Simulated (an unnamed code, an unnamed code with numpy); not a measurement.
# NaH: band edges against volume, part 3 of 3

How does the volume move the gap of NaH? The cell was relaxed beforehand at this level; its volume lies 5.3 % under that of the starting entry.

unnamed code; DFT PBEsol, scalar-relativistic, plane waves, PAW.

So far, gap on the ground-state mesh (eV): step 2 (tighter thresholds) 3.61; step 5 (curvature at the band edges, V/V0 1.06) 3.52; step 8 (effective masses, V/V0 1.03) 3.56; step 11 (curvature at the band edges, V/V0 0.97) 3.65; step 14 (effective masses, V/V0 0.94) 3.70.

## Step 16: Bands over the whole zone, band mesh 18×18×18, V/V0 0.9

The input, input.yaml:

```yaml
crystal:
  lattice:
    - [0.0, 2.313012373, 2.313012373]
    - [2.313012373, 0.0, 2.313012373]
    - [2.313012373, 2.313012373, 0.0]
  atoms:
    - { symbol: Na, position: [0.0, 0.0, 0.0] }
    - { symbol: H, position: [0.5, 0.5, 0.5] }
kpoints:
  mp_grid: { grid: [8, 8, 8] }
  band_path:
    path:
      - [[0.0, 0.0, 0.0], [0.5, 0.0, 0.5], [0.625, 0.25, 0.625]]
      - [[0.375, 0.375, 0.75], [0.0, 0.0, 0.0], [0.5, 0.5, 0.5], [0.5, 0.25, 0.75], [0.5, 0.0, 0.5]]
    npoints: 8
hamiltonian:
  xc: pbesol
scf:
  occupations: { method: gaussian, width: 0.01 }
  n_extra_bands: 8
output:
  eigenvalues: true
  boltztrap: { nscf_kmesh: [18, 18, 18] }
checkpoint:
  read: start.run
  write: ck
  compress: false
  write_wavefunctions: false
  write_every: 100000
```

Started as:

```
$ dft run input.yaml --threads 4 --pin off --max-ram 8192MiB --backend cpu --events-out ev --progress --plain --runs-dir out
```

Numbers of over 12 decimals in the logs are rounded to 6 here.

Output:

```text
[...]
Crystal: 2 atoms, lattice volume = 24.749 Å³
Basis set: ecut = 420 eV, 531 PW (Γ)
Bands: 13, of which v1, the nominal top of the filled ones, is band 5 counted from 1 (4 counted from 0)
Symmetry: 48 space group operations
[...]
k-points: 29 of 512
[...]
--- Band table (eV; the first three rows and the last of 29) ---
  k-point 0: bands = [... 1 lower, -20.2365, -20.2365, -20.2365, -2.5329, 13.1936, 17.9250, 17.9250, 17.9250, ... 4 higher]
  k-point 1: bands = [... 1 lower, -20.2589, -20.2390, -20.2390, -2.2317, 12.0787, 15.2555, 17.1861, 17.1861, ... 4 higher]
  k-point 2: bands = [... 1 lower, -20.3124, -20.2451, -20.2451, -1.3752, 9.2906, 13.8554, 16.3343, 16.3343, ... 4 higher]
  k-point 28: bands = [... 1 lower, -20.3273, -20.3273, -20.2898, 1.5650, 7.7112, 7.7112, 10.5906, 19.4506, ... 4 higher]
[key lines of the parts left out:]
SCF converged after 2 iterations
Free energy (F): -1491.886183 eV
Fermi energy:    3.452479 eV
```

Elapsed: 0.9 s, on 4 threads of Arm Neoverse V1, shared host; peak memory 0.26 GiB; 2.8 s of CPU time.

Electronic bands along the path, in eV, zero at the Fermi level of the run; v1 is the highest filled band, c1 the lowest empty one:

```csv
point,v1,c1,c2
Γ,-5.99,9.74,14.47
halfway,-4.48,6.17,10.09
X,-2.10,2.79,8.36
halfway,-2.05,2.97,6.55
U,-2.02,3.52,4.70
jump to K,-2.02,3.52,4.70
halfway,-4.30,5.61,7.49
Γ,-5.99,9.74,14.47
halfway,-4.83,5.84,10.40
L,-2.85,1.89,9.67
halfway,-2.43,2.73,6.25
W,-1.89,4.26,4.26
halfway,-2.00,3.15,6.13
X,-2.10,2.79,8.36
```

The electronic bands as a text plot (rows in eV, shown from -6.0 to 4.2 only):

```
    4.0 |         +        +++                           + +
    3.5 |                ++                             +   +
    3.1 |          ++  ++                      +       +     ++
    2.7 |            ++                               +        ++
    2.3 |                                       +   ++
    1.8 |                                        +++
    1.4 |
    1.0 |
    0.6 |
    0.2 |
   -0.3 |
   -0.7 |
   -1.1 |
   -1.5 |
   -2.0 |            ******                             *********
   -2.4 |          **      *                          **
   -2.8 |         *         **                   *****
   -3.2 |                                       *
   -3.7 |       **            **               *
   -4.1 |                                    **
   -4.5 |     **                *
   -4.9 |    *                   **         *
   -5.3 |                          **      *
   -5.8 |****                        ******
         Γ           X  U|K            Γ         L        W     X
```

The path shows an indirect gap of 3.77 eV (valence top at W, conduction bottom at L). The least direct gap is 4.73 eV.

## Step 17: Curvature at the band edges, V/V0 0.9

input.yaml, the sections that differ from step 16:

```yaml
kpoints:
  mp_grid: { grid: [8, 8, 8] }
output:
  eigenvalues: true
  eigenstates:
    kpoints:
      - [0.0, 0.0, -0.5]
      - [0.0, 0.002945019, -0.497054981]
      - [0.002945019, 0.0, -0.497054981]
      - [0.002945019, 0.002945019, -0.5]
      - [0.002082443, 0.002082443, -0.495835114]
      - [-0.002082443, 0.002082443, -0.5]
      - [0.002082443, 0.004164886, -0.497917557]
      - [-0.002082443, 0.0, -0.497917557]
      [... 204 more points cut here ...]
# crystal, hamiltonian, scf, checkpoint: as in step 16
```

Output:

```text
[...]
Crystal: 2 atoms, lattice volume = 24.749 Å³
Basis set: ecut = 420 eV, 531 PW (Γ)
Bands: 13, of which v1, the nominal top of the filled ones, is band 5 counted from 1 (4 counted from 0)
Symmetry: 48 space group operations
[...]
k-points: 29 of 512
[...]
--- Band table (eV; the first three rows and the last of 29) ---
  k-point 0: bands = [... 1 lower, -20.2365, -20.2365, -20.2365, -2.5329, 13.1936, 17.9250, 17.9250, 17.9250, ... 4 higher]
  k-point 1: bands = [... 1 lower, -20.2589, -20.2390, -20.2390, -2.2317, 12.0787, 15.2555, 17.1861, 17.1861, ... 4 higher]
  k-point 2: bands = [... 1 lower, -20.3124, -20.2451, -20.2451, -1.3752, 9.2906, 13.8554, 16.3343, 16.3343, ... 4 higher]
  k-point 28: bands = [... 1 lower, -20.3273, -20.3273, -20.2898, 1.5650, 7.7112, 7.7112, 10.5906, 19.4506, ... 4 higher]
[key lines of the parts left out:]
SCF converged after 2 iterations
Free energy (F): -1491.886183 eV
Fermi energy:    3.452479 eV
```

Elapsed: 0.82 s, on 4 threads; peak memory 0.26 GiB.

Principal masses from central differences at 0.008 and 0.03 1/Å; none where several bands meet, where no mass tensor could be fitted or where the gap at the point is too small for a parabola; further search points (duplicates, points on the flank of a listed extremum, points without a mass tensor) are left out. Band extrema:

```csv
band,point,k1,k2,k3,valleys in the zone,degeneracy,E - E_VBM (eV),direct gap there (eV),m1 (m_e),m2 (m_e),m3 (m_e),DOS mass of one valley (m_e),conductivity mass (m_e),non-parabolicity (1/eV)
conduction,L,0,0,-0.5,4,1,3.775,4.735,0.219,0.997,0.997,0.601,0.456,-
conduction,X,0,-0.5,-0.5,3,1,4.673,4.889,0.324,1.21,1.21,0.779,0.633,-
valence,W,0.25,-0.5,-0.25,6,1,0,6.146,1.09,1.09,3.13,1.55,1.39,-
```

At V/V0 = 0.9 the gap is 3.77 eV, from W to L, against 3.70 eV (W to L) at 0.94.

## Step 18: Another volume, V/V0 0.85

The next volume of the series.

The cell differs from the one that the last finished run ended in (a 3.271 → 3.209 Å, b 3.271 → 3.209 Å, c 3.271 → 3.209 Å).

The input, input.yaml:

```yaml
crystal:
  lattice:
    - [0.0, 2.2693601692, 2.2693601692]
    - [2.2693601692, 0.0, 2.2693601692]
    - [2.2693601692, 2.2693601692, 0.0]
  atoms:
    - { symbol: Na, position: [0.0, 0.0, 0.0] }
    - { symbol: H, position: [0.5, 0.5, 0.5] }
kpoints:
  mp_grid: { grid: [8, 8, 8] }
hamiltonian:
  xc: pbesol
scf:
  occupations: { method: gaussian, width: 0.02 }
output:
  forces: true
  stress: true
  eigenvalues: true
  write_density: true
  write_potential: true
  elf: true
  volumetric_format: npy
```

Output:

```text
[...]
Crystal: 2 atoms, lattice volume = 23.374 Å³
Basis set: ecut = 420 eV, 459 PW (Γ), exchange–correlation on 48×48×48 points (8 copies of the dense FFT grid, shifted against one another)
Bands: 9, of which v1, the nominal top of the filled ones, is band 5 counted from 1 (4 counted from 0)
Symmetry: 48 space group operations
[...]
k-points: 29 of 512
[...]
Free energy (F): -1491.850624 eV
[...]
Internal energy: -1491.850624 eV  (E = F + TS)
E sigma→0 (E₀):  -1491.850624 eV
Fermi energy:    3.848587 eV
[...]
--- Stress (GPa, compression-positive) ---
        5.293360      -0.000000       0.000000
       -0.000000       5.293360       0.000000
        0.000000      -0.000000       5.293360
  P = ⅓ Tr σ = 5.2934 GPa (52.934 kbar)
--- Band table (eV; the first three rows and the last of 29) ---
[...]
[key lines of the parts left out:]
SCF converged after 6 iterations
```

The job ended after 0.38 s (4 threads; peak memory 0.26 GiB; 0.94 s of CPU time).

The run ends at a pressure of 5.29 GPa.

## Step 19: Band mesh and path, band mesh 18×18×18, V/V0 0.85

input.yaml, the sections that differ from step 18:

```yaml
kpoints:
  mp_grid: { grid: [8, 8, 8] }
  band_path:
    path:
      - [[0.0, 0.0, 0.0], [0.5, 0.0, 0.5], [0.625, 0.25, 0.625]]
      - [[0.375, 0.375, 0.75], [0.0, 0.0, 0.0], [0.5, 0.5, 0.5], [0.5, 0.25, 0.75], [0.5, 0.0, 0.5]]
    npoints: 8
scf:
  occupations: { method: gaussian, width: 0.01 }
  n_extra_bands: 8
output:
  eigenvalues: true
  boltztrap: { nscf_kmesh: [18, 18, 18] }
checkpoint:
  read: start.run
  write: ck
  compress: false
  write_wavefunctions: false
  write_every: 100000
# crystal, hamiltonian: as in step 18
```

Output:

```text
[...]
Crystal: 2 atoms, lattice volume = 23.374 Å³
Basis set: ecut = 420 eV, 459 PW (Γ)
Bands: 13, of which v1, the nominal top of the filled ones, is band 5 counted from 1 (4 counted from 0)
Symmetry: 48 space group operations
[...]
k-points: 29 of 512
[...]
--- Band table (eV; the first three rows and the last of 29) ---
  k-point 0: bands = [... 1 lower, -19.8082, -19.8082, -19.8082, -2.3592, 14.1108, 18.7205, 18.7205, 18.7205, ... 4 higher]
  k-point 1: bands = [... 1 lower, -19.8354, -19.8112, -19.8112, -2.0432, 12.8916, 16.0217, 17.9961, 17.9961, ... 4 higher]
  k-point 2: bands = [... 1 lower, -19.9000, -19.8184, -19.8184, -1.1460, 9.9172, 14.6361, 17.1106, 17.1106, ... 4 higher]
  k-point 28: bands = [... 1 lower, -19.9170, -19.9170, -19.8721, 1.9135, 8.2199, 8.2199, 11.3069, 20.5583, ... 4 higher]
[key lines of the parts left out:]
SCF converged after 2 iterations
Free energy (F): -1491.850615 eV
Fermi energy:    3.848574 eV
```

Wall time 0.89 s (4 threads); peak memory 0.26 GiB; 2.7 s of CPU time.

The electronic bands at the labelled points (eV, zero at the Fermi level of the run; v1 is the highest filled band, c1 the lowest empty one):

```csv
point,v1,c1,c2
Γ,-6.21,10.26,14.87
halfway,-4.64,6.42,10.32
X,-2.17,2.87,8.52
halfway,-2.11,3.05,6.74
U,-2.07,3.61,4.85
jump to K,-2.07,3.61,4.85
halfway,-4.45,5.85,7.69
Γ,-6.21,10.26,14.87
halfway,-5.00,6.07,10.79
L,-2.92,1.94,10.05
halfway,-2.50,2.81,6.44
W,-1.94,4.37,4.37
halfway,-2.06,3.24,6.29
X,-2.17,2.87,8.52
```

The electronic bands as a text plot (rows in eV, shown from -6.2 to 4.3 only):

```
    4.1 |         +        +++                           + +
    3.6 |                ++                             +   +
    3.2 |          ++  ++                      +       +     ++
    2.8 |            ++                               +        ++
    2.3 |                                       +   ++
    1.9 |                                        +++
    1.4 |
    1.0 |
    0.6 |
    0.1 |
   -0.3 |
   -0.7 |
   -1.2 |
   -1.6 |
   -2.1 |            ******                             *********
   -2.5 |          **      *                         ***
   -2.9 |         *         **                   ****
   -3.4 |                                       *
   -3.8 |       **            **               *
   -4.2 |                       *            **
   -4.7 |     **
   -5.1 |    *                   **         *
   -5.6 |                          **      *
   -6.0 |****                        ******
         Γ           X  U|K            Γ         L        W     X
```

On this path the gap is indirect, 3.87 eV, with the valence top at W and the conduction bottom at L. The least direct gap is 4.85 eV.

## Step 20: Curvature at the band edges, V/V0 0.85

input.yaml, the sections that differ from step 19:

```yaml
kpoints:
  mp_grid: { grid: [8, 8, 8] }
output:
  eigenvalues: true
  eigenstates:
    kpoints:
      - [0.0, 0.0, -0.5]
      - [0.0, 0.002889439, -0.497110561]
      - [0.002889439, 0.0, -0.497110561]
      - [0.002889439, 0.002889439, -0.5]
      - [0.002043142, 0.002043142, -0.495913716]
      - [-0.002043142, 0.002043142, -0.5]
      - [0.002043142, 0.004086284, -0.497956858]
      - [-0.002043142, 0.0, -0.497956858]
      [... 204 more points cut here ...]
# crystal, hamiltonian, scf, checkpoint: as in step 19
```

Output:

```text
[...]
Crystal: 2 atoms, lattice volume = 23.374 Å³
Basis set: ecut = 420 eV, 459 PW (Γ)
Bands: 13, of which v1, the nominal top of the filled ones, is band 5 counted from 1 (4 counted from 0)
Symmetry: 48 space group operations
[...]
k-points: 29 of 512
[...]
--- Band table (eV; the first three rows and the last of 29) ---
  k-point 0: bands = [... 1 lower, -19.8082, -19.8082, -19.8082, -2.3592, 14.1108, 18.7205, 18.7205, 18.7205, ... 4 higher]
  k-point 1: bands = [... 1 lower, -19.8354, -19.8112, -19.8112, -2.0432, 12.8916, 16.0217, 17.9961, 17.9961, ... 4 higher]
  k-point 2: bands = [... 1 lower, -19.9000, -19.8184, -19.8184, -1.1460, 9.9172, 14.6361, 17.1106, 17.1106, ... 4 higher]
  k-point 28: bands = [... 1 lower, -19.9170, -19.9170, -19.8721, 1.9135, 8.2199, 8.2199, 11.3069, 20.5583, ... 4 higher]
[key lines of the parts left out:]
SCF converged after 2 iterations
Free energy (F): -1491.850615 eV
Fermi energy:    3.848574 eV
```

It took 0.81 s on 4 threads; peak memory 0.26 GiB; 2.5 s of CPU time.

Principal masses from central differences at 0.008 and 0.03 1/Å; none where several bands meet, where no mass tensor could be fitted or where the gap at the point is too small for a parabola; further search points (duplicates, points on the flank of a listed extremum, points without a mass tensor) are left out. Band extrema:

```csv
band,point,k1,k2,k3,valleys in the zone,degeneracy,E - E_VBM (eV),direct gap there (eV),m1 (m_e),m2 (m_e),m3 (m_e),DOS mass of one valley (m_e),conductivity mass (m_e),non-parabolicity (1/eV)
conduction,L,0,0,-0.5,4,1,3.87,4.853,0.217,0.996,0.996,0.599,0.453,-
conduction,X,0,-0.5,-0.5,3,1,4.801,5.034,0.323,1.23,1.23,0.788,0.636,-
valence,W,0.25,-0.5,-0.25,6,1,0,6.306,1.11,1.11,3.11,1.56,1.41,-
```

At V/V0 = 0.85 the gap is 3.87 eV, from W to L, against 3.77 eV (W to L) at 0.9.

## Step 21: The series

This step: DFT PBEsol, scalar-relativistic, plane waves, PAW (unnamed code with numpy post-processing).

Series, by row:

```csv
V/V0,pressure (GPa),gap (eV),VBM,CBM,electron conductivity mass (m_e),hole conductivity mass (m_e)
1.06,-1.25,3.518,W,L,0.466,1.4
1.03,-0.67,3.561,W,L,0.464,1.48
0.97,0.78,3.654,W,L,0.45,1.39
0.94,1.67,3.705,W,L,0.458,1.43
0.9,3.08,3.775,W,L,0.456,1.39
0.85,5.29,3.87,W,L,0.453,1.41
```

Table of gap by pressure:

```csv
pressure (GPa),gap (eV)
-1.25,3.52
-0.67,3.56
0.78,3.65
1.67,3.70
3.08,3.77
5.29,3.87
```

## Step 22: What came out

| Property | Result |
| --- | --- |
| V/V0, first and last | 1.06 and 0.85 |
| pressure (GPa), first and last | -1.25 and 5.29 |
| gap (eV), first and last | 3.518 and 3.870 |
| electron conductivity mass (m_e), first and last | 0.466 and 0.453 |
| hole conductivity mass (m_e), first and last | 1.4 and 1.41 |

What this shows: A parabola through the 4 points from -1.2 to 1.7 GPa with the conduction minimum at L gives a gap of 3.61 eV and a slope of 66 meV/GPa at zero pressure. The gap opens with pressure over the whole range. A real crystal may change phase within this range. Semilocal functionals usually give gaps that are too small, and light masses that are too light along with them.

[Launcher and loader lines and one remark on files are left out of these logs.]

[Logs are printed without paths, hosts, clocks, repeated set-up lines and the standing remarks that a program may print on its own settings, such as how far it seeks lower states.]

[Hosts, paths, dates, database ids (printed as entryN), source tags and the programs' standing remarks are cut or masked in the printed files.]
